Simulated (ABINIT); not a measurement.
# GaN (P6_3mc): making up for missing bands

Aim: few bands, with and without a completion of the sum over empty states, for GaN (P6_3mc).

Program: ABINIT 10.8.3. Level of theory: PBE and many-body steps on it, plane waves. Results are calculated unless marked as measured.

The database entry behind the starting cell differs from later determinations by our own check (about 0.3 % short, ideal inner coordinate), so it need not match the best structure at ambient conditions.

### Step 1. Starting point

It takes space group P6_3mc (No. 186, hexagonal). The conventional cell has a = 3.180 Å, b = 3.180 Å, c = 5.166 Å, α = 90.00°, β = 90.00°, γ = 120.00°. Ga has 4 N at 1.94 to 1.95 Å nearest. Nearest to N lie 4 Ga at 1.94 to 1.95 Å. Farther neighbours and most contacts between anions are not listed.

The cell and positions come from the Crystallography Open Database and are kept as given unless a step says otherwise.

### Step 2. Empty states on the mesh, 6×6×4 mesh, 88 bands

This step: ABINIT 10.8.3; DFT, PBE, plane waves, norm-conserving pseudopotentials.

The sums over transitions need many empty states on a uniform mesh; this step solves for them.

run.abi reads:

```
acell 3*1.0 Angstrom
rprim 
  3.179999999980 0.000000000005 0.000000000000
  -1.589999999994 2.753960784015 0.000000000000
  0.000000000000 0.000000000000 5.166000000000
ntypat 2
znucl 31 7
natom 4
typat 1 1 2 2
xred 
  0.333333333333 0.666666666667 0.000000000000
  0.666666666667 0.333333333333 0.500000000000
  0.333333333333 0.666666666667 0.375000000000
  0.666666666667 0.333333333333 0.875000000000
pp_dirpath "pseudos"
pseudos "Ga.upf, N.upf"
ecut 36
ngkpt 6 6 4
nshiftk 1
shiftk 0 0 0
kptopt 1
chksymbreak 0
irdden 1
istwfk *1
nband 88
prtvol 0
optdriver 6
gwr_task "HDIAGO"
paral_kgb 0
occopt 1
indata_prefix "in"
outdata_prefix "out"
tmpdata_prefix "tmp"
```

Command:

```bash
> OMP_NUM_THREADS=1 mpirun -n 4 abinit run.abi > log
```

Log:

```text
.Version 10.8.3 of ABINIT. v10.8.2 released Aug 2026.

 Symmetries : space group P6_3 m c (#186); Bravais hP (primitive hexag.)
[... echo of the input left out ...]
== DATASET  1 ==================================================================
-   mpi_nproc: 4, omp_nthreads: 1 (-1 if OMP is not activated)

--- !DatasetInfo
iteration_state: {dtset: 1, }
dimensions: {natom: 4, nkpt: 21, mband: 88, nsppol: 1, nspinor: 1, nspden: 1, mpw: 3168, }
cutoff_energies: {ecut:  36.0, pawecutdg:  -1.0, }
[...]
Direct band gap semiconductor
 Fundamental gap:     2.006 (eV)
   VBM:     5.475 (eV) at k: [ 0.0000E+00,  0.0000E+00,  0.0000E+00]
   CBM:     7.481 (eV) at k: [ 0.0000E+00,  0.0000E+00,  0.0000E+00]
 Direct gap:         2.006 (eV) at k: [ 0.0000E+00,  0.0000E+00,  0.0000E+00]

== END DATASET(S) ==============================================================
================================================================================

 -outvars: echo values of variables after computation  --------
           etotal      0.0000000000E+00
            nband          88
             nkpt          21
          spgroup         186
 [... the other variables as echoed above ...]

 Calculation completed.
```

Wall time 2.4 min (4 MPI ranks of Arm Neoverse V1, shared host); peak memory 2.4 GiB.

This step gave:

```yaml
gap: 2.006 eV
k_of_the_valence_top: 0, 0, 0
k_of_the_conduction_bottom: 0, 0, 0
least_direct_gap: 2.006 eV
k_points_computed: 21
lowest_point_of_the_top_converged_band_above_the_valence_top: 62.0490 eV
```

On this mesh the gap is 2.006 eV.

The density comes from a self-consistent run that is not shown.

### Step 3. Screening, 6×6×4 mesh, 80 bands, screening to 152.4 eV

The RPA dielectric matrix is built and inverted for each q.

This step: RPA screening on PBE, plane waves, norm-conserving pseudopotentials.

Changes to run.abi since step 2:

```diff
@@ -22,10 +22,11 @@
 chksymbreak 0
-irdden 1
 istwfk *1
-nband 88
-prtvol 0
-optdriver 6
-gwr_task "HDIAGO"
-paral_kgb 0
 occopt 1
+irdwfk 1
+optdriver 3
+nband 80
+ecuteps 5.6
+inclvkb 2
+awtr 1
+symchi 1
 indata_prefix "in"
```

Log:

```text
.Version 10.8.3 of ABINIT. v10.8.2 released Aug 2026.

 Symmetries : space group P6_3 m c (#186); Bravais hP (primitive hexag.)
[... echo of the input left out ...]
== DATASET  1 ==================================================================
-   mpi_nproc: 4, omp_nthreads: 1 (-1 if OMP is not activated)

--- !DatasetInfo
iteration_state: {dtset: 1, }
dimensions: {natom: 4, nkpt: 21, mband: 80, nsppol: 1, nspinor: 1, nspden: 1, mpw: 3168, }
cutoff_energies: {ecut:  36.0, pawecutdg:  -1.0, }
electrons: {nelect:   3.60000000E+01, charge:   0.00000000E+00, occopt:   1.00000000E+00, tsmear:   1.00000000E-02, }

 SCREENING: Calculation of the susceptibility and dielectric matrices

 Based on a program developped by R.W. Godby, V. Olevano, G. Onida, and L. Reining.
 Incorporated in ABINIT by V. Olevano, G.-M. Rignanese, and M. Torrent.
.Using double precision arithmetic ; gwpc =  8

[... cell and pseudopotentials left out ...]
--------------------------------------------------------------------------------

 ==== K-mesh for the wavefunctions ====
 Number of points in the irreducible wedge :    21
[... list of points left out ...]
 Together with 12 symmetry operations and time-reversal symmetry
 yields   144 points in the full Brillouin Zone.

 ==== Q-mesh for the screening function ====
 Number of points in the irreducible wedge :    21
[... list of points left out ...]
 Together with 12 symmetry operations and time-reversal symmetry
 yields   144 points in the full Brillouin Zone.

 setmesh: FFT mesh size selected  =    20x   20x   40
          total number of points  =        16000

 vcoul_init : cutoff-mode = AUXILIARY_FUNCTION
 q-points for optical limit:   1
     1)      0.000010    0.000020    0.000030

- screening: taking advantage of time-reversal symmetry
- Maximum band index for partially occupied states nbvw = 18
- Remaining bands to be divided among processors   nbcw = 62
- Number of bands treated by each node ~15

 Number of electrons calculated from density =   36.0000; Expected =   36.0000
 average of density, n =  0.117914
 r_s =    1.2651
 omega_plasma =   33.1237 [eV]

 calculating chi0 at frequencies [eV] :
  1    0.000000E+00    0.000000E+00
  2    0.000000E+00    3.312371E+01

--------------------------------------------------------------------------------
  q-point number  1        q = ( 0.000000, 0.000000, 0.000000) [r.l.u.]
--------------------------------------------------------------------------------
[... chi0 elements left out ...]
 For q-point:  0.000010 0.000020 0.000030
  dielectric constant =   5.7735
  dielectric constant without local fields =   6.2146

  Average fulfillment of the sum rule on Im[epsilon] for q-point    1 :     48.13  [%]
[... wings left out ...]
  q-point number  2        q = ( 0.166667, 0.000000, 0.000000) [r.l.u.]
--------------------------------------------------------------------------------
[... chi0 elements left out ...]
  Average fulfillment of the sum rule on Im[epsilon] for q-point    2 :     62.44  [%]

 [... 19 further q-points ...]
```

Wall time 2.3 min (4 MPI ranks); peak memory 1.2 GiB.

This step gave:

```
ε∞ with local fields, on this mesh, along the program's q direction : 5.774
the same without local fields                                       : 6.215
plasma frequency                                                    : 33.12 eV
plane waves in the screening matrix                                 : 197
```

Local fields lower ε∞ by 7 %.

### Step 4. 80 bands

The self-energy is evaluated for the states that the input lists, and the levels follow from it, in one-shot runs by the linearised quasiparticle equation.

This step: G0W0 on PBE, plane waves, norm-conserving pseudopotentials.

Changes to run.abi since step 3:

```diff
@@ -25,8 +25,15 @@
 irdwfk 1
-optdriver 3
+optdriver 4
 nband 80
+gwcalctyp 0
+ecutsigx 36
+symsigma 1
+nkptgw 1
+kptgw 
+  0.0000000000 0.0000000000 0.0000000000
+bdgw 
+  17 20
 ecuteps 5.6
-inclvkb 2
-awtr 1
-symchi 1
+irdscr 1
+ppmodel 1
 indata_prefix "in"
```

Log:

```text
.Version 10.8.3 of ABINIT. v10.8.2 released Aug 2026.

 Symmetries : space group P6_3 m c (#186); Bravais hP (primitive hexag.)
[... echo of the input left out ...]
== DATASET  1 ==================================================================
-   mpi_nproc: 4, omp_nthreads: 1 (-1 if OMP is not activated)

--- !DatasetInfo
iteration_state: {dtset: 1, }
dimensions: {natom: 4, nkpt: 21, mband: 80, nsppol: 1, nspinor: 1, nspden: 1, mpw: 3168, }
cutoff_energies: {ecut:  36.0, pawecutdg:  -1.0, }
electrons: {nelect:   3.60000000E+01, charge:   0.00000000E+00, occopt:   1.00000000E+00, tsmear:   1.00000000E-02, }

 SIGMA: Calculation of the GW corrections

 Based on a program developped by R.W. Godby, V. Olevano, G. Onida, and L. Reining.
 Incorporated in ABINIT by V. Olevano, G.-M. Rignanese, and M. Torrent.
.Using double precision arithmetic ; gwpc =  8

[... cell and pseudopotentials left out ...]
--------------------------------------------------------------------------------

 ==== K-mesh for the wavefunctions ====
 Number of points in the irreducible wedge :    21
[... list of points left out ...]
 Together with 12 symmetry operations and time-reversal symmetry
 yields   144 points in the full Brillouin Zone.

 ==== Q-mesh for screening function ====
 Number of points in the irreducible wedge :    21
[... list of points left out ...]
 Together with 12 symmetry operations and time-reversal symmetry
 yields   144 points in the full Brillouin Zone.

 vcoul_init : cutoff-mode = AUXILIARY_FUNCTION
 q-points for optical limit:   1
     1)      0.000010    0.000020    0.000030
 setmesh: FFT mesh size selected  =    30x   30x   54
          total number of points  =        48600

 Number of electrons calculated from density =   36.0000; Expected =   36.0000
 average of density, n =  0.117914
 r_s =    1.2651
 omega_plasma =   33.1237 [eV]

 === KS Band Gaps ===
  >>>> For spin  1
   Minimum direct gap =   2.0056 [eV], located at k-point      :   0.0000  0.0000  0.0000
   Fundamental gap    =   2.0056 [eV], Top of valence bands at :   0.0000  0.0000  0.0000
                                       Bottom of conduction at :   0.0000  0.0000  0.0000
 SIGMA fundamental parameters:
 PLASMON POLE MODEL  1
 number of plane-waves for SigmaX                 3153
 number of plane-waves for SigmaC and W            197
 number of plane-waves for wavefunctions          3153
 number of bands                                    80
 number of independent spin polarizations            1
 number of spinorial components                      1
 number of k-points in IBZ                          21
 number of q-points in IBZ                          21
 number of symmetry operations                      12
 number of k-points in BZ                          144
 number of q-points in BZ                          144
 number of frequencies for dSigma/dE                 9
 frequency step for dSigma/dE [eV]                0.25
 number of omega for Sigma on real axis              0
 max omega for Sigma on real axis  [eV]           0.00
 zcut for avoiding poles [eV]                     0.10

 EPSILON^-1 parameters (SCR file):
 dimension of the eps^-1 matrix on file            197
 dimension of the eps^-1 matrix used               197
 number of plane-waves for wavefunctions          3153
 number of bands                                    80
 number of q-points in IBZ                          21
 number of frequencies                               2
 number of real frequencies                          1
 number of imag frequencies                          1

 matrix elements of self-energy operator (all in [eV])

 Perturbative Calculation

--- !SelfEnergy_ee
iteration_state: {dtset: 1, }
kpoint     : [   0.000,    0.000,    0.000, ]
spin       : 1
KS_gap     :    2.006
QP_gap     :    2.300
Delta_QP_KS:    0.295
data: !SigmaeeData |
     Band     E0 <VxcDFT>   SigX SigC(E0)      Z dSigC/dE  Sig(E)    E-E0       E
       17   5.475 -18.404 -21.332   3.237   0.798  -0.253 -18.158   0.246   5.721
       18   5.475 -18.404 -21.332   3.237   0.798  -0.253 -18.158   0.246   5.721
       19   7.481 -13.955 -10.011  -3.286   0.822  -0.216 -13.414   0.541   8.022
       20   9.813 -13.421  -8.681  -3.985   0.832  -0.203 -12.793   0.628  10.441

== END DATASET(S) ==============================================================
================================================================================

 -outvars: echo values of variables after computation  --------
           etotal      0.0000000000E+00
            nband          80
             nkpt          21
          spgroup         186
 [... the other variables as echoed above ...]

 Calculation completed.
```

The job ended after 6.3 s (4 MPI ranks; peak memory 0.97 GiB).

Numbers from this step:

```
G0W0 gap on the points computed              : 2.301 eV
starting gap on the mesh                     : 2.006 eV
k of the valence top                         : 0, 0, 0
k of the conduction bottom                   : 0, 0, 0
Z at the valence top                         : 0.798
Z at the conduction bottom                   : 0.822
least direct G0W0 gap on the computed points : 2.301 eV
```

The gap on the mesh goes from 2.01 eV to 2.30 eV, a correction of +0.30 eV.

### Step 5. Screening, 6×6×4 mesh, 26 bands, screening to 152.4 eV

This step: RPA screening on PBE, plane waves, norm-conserving pseudopotentials.

Changes to run.abi since step 4:

```diff
@@ -25,15 +25,8 @@
 irdwfk 1
-optdriver 4
-nband 80
-gwcalctyp 0
-ecutsigx 36
-symsigma 1
-nkptgw 1
-kptgw 
-  0.0000000000 0.0000000000 0.0000000000
-bdgw 
-  17 20
+optdriver 3
+nband 26
 ecuteps 5.6
-irdscr 1
-ppmodel 1
+inclvkb 2
+awtr 1
+symchi 1
 indata_prefix "in"
```

Log:

```text
.Version 10.8.3 of ABINIT. v10.8.2 released Aug 2026.

 Symmetries : space group P6_3 m c (#186); Bravais hP (primitive hexag.)
[... echo of the input left out ...]
== DATASET  1 ==================================================================
-   mpi_nproc: 4, omp_nthreads: 1 (-1 if OMP is not activated)

--- !DatasetInfo
iteration_state: {dtset: 1, }
dimensions: {natom: 4, nkpt: 21, mband: 26, nsppol: 1, nspinor: 1, nspden: 1, mpw: 3168, }
cutoff_energies: {ecut:  36.0, pawecutdg:  -1.0, }
electrons: {nelect:   3.60000000E+01, charge:   0.00000000E+00, occopt:   1.00000000E+00, tsmear:   1.00000000E-02, }

 SCREENING: Calculation of the susceptibility and dielectric matrices

 Based on a program developped by R.W. Godby, V. Olevano, G. Onida, and L. Reining.
 Incorporated in ABINIT by V. Olevano, G.-M. Rignanese, and M. Torrent.
.Using double precision arithmetic ; gwpc =  8

[... cell and pseudopotentials left out ...]
--------------------------------------------------------------------------------

 ==== K-mesh for the wavefunctions ====
 Number of points in the irreducible wedge :    21
[... list of points left out ...]
 Together with 12 symmetry operations and time-reversal symmetry
 yields   144 points in the full Brillouin Zone.

 ==== Q-mesh for the screening function ====
 Number of points in the irreducible wedge :    21
[... list of points left out ...]
 Together with 12 symmetry operations and time-reversal symmetry
 yields   144 points in the full Brillouin Zone.

 setmesh: FFT mesh size selected  =    20x   20x   40
          total number of points  =        16000

 vcoul_init : cutoff-mode = AUXILIARY_FUNCTION
 q-points for optical limit:   1
     1)      0.000010    0.000020    0.000030

- screening: taking advantage of time-reversal symmetry
- Maximum band index for partially occupied states nbvw = 18
- Remaining bands to be divided among processors   nbcw = 8
- Number of bands treated by each node ~2

 Number of electrons calculated from density =   36.0000; Expected =   36.0000
 average of density, n =  0.117914
 r_s =    1.2651
 omega_plasma =   33.1237 [eV]

 calculating chi0 at frequencies [eV] :
  1    0.000000E+00    0.000000E+00
  2    0.000000E+00    3.312371E+01

--------------------------------------------------------------------------------
  q-point number  1        q = ( 0.000000, 0.000000, 0.000000) [r.l.u.]
--------------------------------------------------------------------------------
[... chi0 elements left out ...]
 For q-point:  0.000010 0.000020 0.000030
  dielectric constant =   5.5471
  dielectric constant without local fields =   5.9084

  Average fulfillment of the sum rule on Im[epsilon] for q-point    1 :     11.53  [%]
[... wings left out ...]
  q-point number  2        q = ( 0.166667, 0.000000, 0.000000) [r.l.u.]
--------------------------------------------------------------------------------
[... chi0 elements left out ...]
  Average fulfillment of the sum rule on Im[epsilon] for q-point    2 :     26.50  [%]

 [... 19 further q-points ...]
```

Wall time 21 s (4 MPI ranks); peak memory 0.82 GiB.

Numbers from this step:

```yaml
eps_infinity_with_local_fields_on_this_mesh_along_the_program_s_q_direction: 5.547
the_same_without_local_fields: 5.908
plasma_frequency: 33.12 eV
plane_waves_in_the_screening_matrix: 197
```

### Step 6. 26 bands

This step: G0W0 on PBE, plane waves, norm-conserving pseudopotentials.

Changes to run.abi since step 5:

```diff
@@ -25,8 +25,15 @@
 irdwfk 1
-optdriver 3
+optdriver 4
 nband 26
+gwcalctyp 0
+ecutsigx 36
+symsigma 1
+nkptgw 1
+kptgw 
+  0.0000000000 0.0000000000 0.0000000000
+bdgw 
+  17 20
 ecuteps 5.6
-inclvkb 2
-awtr 1
-symchi 1
+irdscr 1
+ppmodel 1
 indata_prefix "in"
```

Log:

```text
.Version 10.8.3 of ABINIT. v10.8.2 released Aug 2026.

 Symmetries : space group P6_3 m c (#186); Bravais hP (primitive hexag.)
[... echo of the input left out ...]
== DATASET  1 ==================================================================
-   mpi_nproc: 4, omp_nthreads: 1 (-1 if OMP is not activated)

--- !DatasetInfo
iteration_state: {dtset: 1, }
dimensions: {natom: 4, nkpt: 21, mband: 26, nsppol: 1, nspinor: 1, nspden: 1, mpw: 3168, }
cutoff_energies: {ecut:  36.0, pawecutdg:  -1.0, }
electrons: {nelect:   3.60000000E+01, charge:   0.00000000E+00, occopt:   1.00000000E+00, tsmear:   1.00000000E-02, }

 SIGMA: Calculation of the GW corrections

 Based on a program developped by R.W. Godby, V. Olevano, G. Onida, and L. Reining.
 Incorporated in ABINIT by V. Olevano, G.-M. Rignanese, and M. Torrent.
.Using double precision arithmetic ; gwpc =  8

[... cell and pseudopotentials left out ...]
--------------------------------------------------------------------------------

 ==== K-mesh for the wavefunctions ====
 Number of points in the irreducible wedge :    21
[... list of points left out ...]
 Together with 12 symmetry operations and time-reversal symmetry
 yields   144 points in the full Brillouin Zone.

 ==== Q-mesh for screening function ====
 Number of points in the irreducible wedge :    21
[... list of points left out ...]
 Together with 12 symmetry operations and time-reversal symmetry
 yields   144 points in the full Brillouin Zone.

 vcoul_init : cutoff-mode = AUXILIARY_FUNCTION
 q-points for optical limit:   1
     1)      0.000010    0.000020    0.000030
 setmesh: FFT mesh size selected  =    30x   30x   54
          total number of points  =        48600

 Number of electrons calculated from density =   36.0000; Expected =   36.0000
[...]
number of k-points in IBZ                          21
 number of q-points in IBZ                          21
 number of symmetry operations                      12
 number of k-points in BZ                          144
 number of q-points in BZ                          144
 number of frequencies for dSigma/dE                 9
 frequency step for dSigma/dE [eV]                0.25
 number of omega for Sigma on real axis              0
 max omega for Sigma on real axis  [eV]           0.00
 zcut for avoiding poles [eV]                     0.10

 EPSILON^-1 parameters (SCR file):
 dimension of the eps^-1 matrix on file            197
 dimension of the eps^-1 matrix used               197
 number of plane-waves for wavefunctions          3153
 number of bands                                    26
 number of q-points in IBZ                          21
 number of frequencies                               2
 number of real frequencies                          1
 number of imag frequencies                          1

 matrix elements of self-energy operator (all in [eV])

 Perturbative Calculation

--- !SelfEnergy_ee
iteration_state: {dtset: 1, }
kpoint     : [   0.000,    0.000,    0.000, ]
spin       : 1
KS_gap     :    2.006
QP_gap     :    2.677
Delta_QP_KS:    0.672
data: !SigmaeeData |
     Band     E0 <VxcDFT>   SigX SigC(E0)      Z dSigC/dE  Sig(E)    E-E0       E
       17   5.475 -18.404 -21.332   4.022   0.790  -0.266 -17.541   0.863   6.339
       18   5.475 -18.404 -21.332   4.022   0.790  -0.266 -17.541   0.863   6.339
       19   7.481 -13.955 -10.011  -2.074   0.821  -0.218 -12.420   1.535   9.016
       20   9.813 -13.421  -8.681  -2.497   0.836  -0.196 -11.545   1.876  11.689

== END DATASET(S) ==============================================================
================================================================================

 -outvars: echo values of variables after computation  --------
           etotal      0.0000000000E+00
            nband          26
             nkpt          21
          spgroup         186
 [... the other variables as echoed above ...]

 Calculation completed.
```

Run time: 4.2 s. Hardware: 4 MPI ranks; peak memory 0.88 GiB; 16 s of CPU time.

This step gave:

| Property | Result |
| --- | --- |
| G0W0 gap on the points computed | 2.677 eV |
| starting gap on the mesh | 2.006 eV |
| k of the valence top | 0, 0, 0 |
| k of the conduction bottom | 0, 0, 0 |
| Z at the valence top | 0.79 |
| Z at the conduction bottom | 0.821 |
| least direct G0W0 gap on the computed points | 2.677 eV |

Against G0W0 in ABINIT (6×6×4 mesh, 80 bands, screening to 152.4 eV, Godby-Needs plasmon pole), the gap moves by +0.376 eV.

[end of part 1 of 2]

[Paths, hosts, dates, memory and timing lines, banners, echoed tables and standing remarks are left out of the program output.]

[Logs are printed without paths, hosts, clocks, repeated set-up lines and the standing remarks that a program may print on its own settings, such as how far it seeks lower states.]

[Runs of the session that timed out or met a known fault of the program may be left out.]

[Hosts, paths, dates, database ids (printed as entryN), source tags and the programs' standing remarks are cut or masked in the printed files.]

[G0W0 gaps are taken among the corrected bands and points alone; a level outside them can change the order at an edge.]

[Where the unnamed code stands beside ABINIT at settings called matched, ABINIT's density can come from a denser mesh and the files from another edition; pairs whose starting gaps differed by over 0.03 eV were left out, so agreement reads better than it is.]
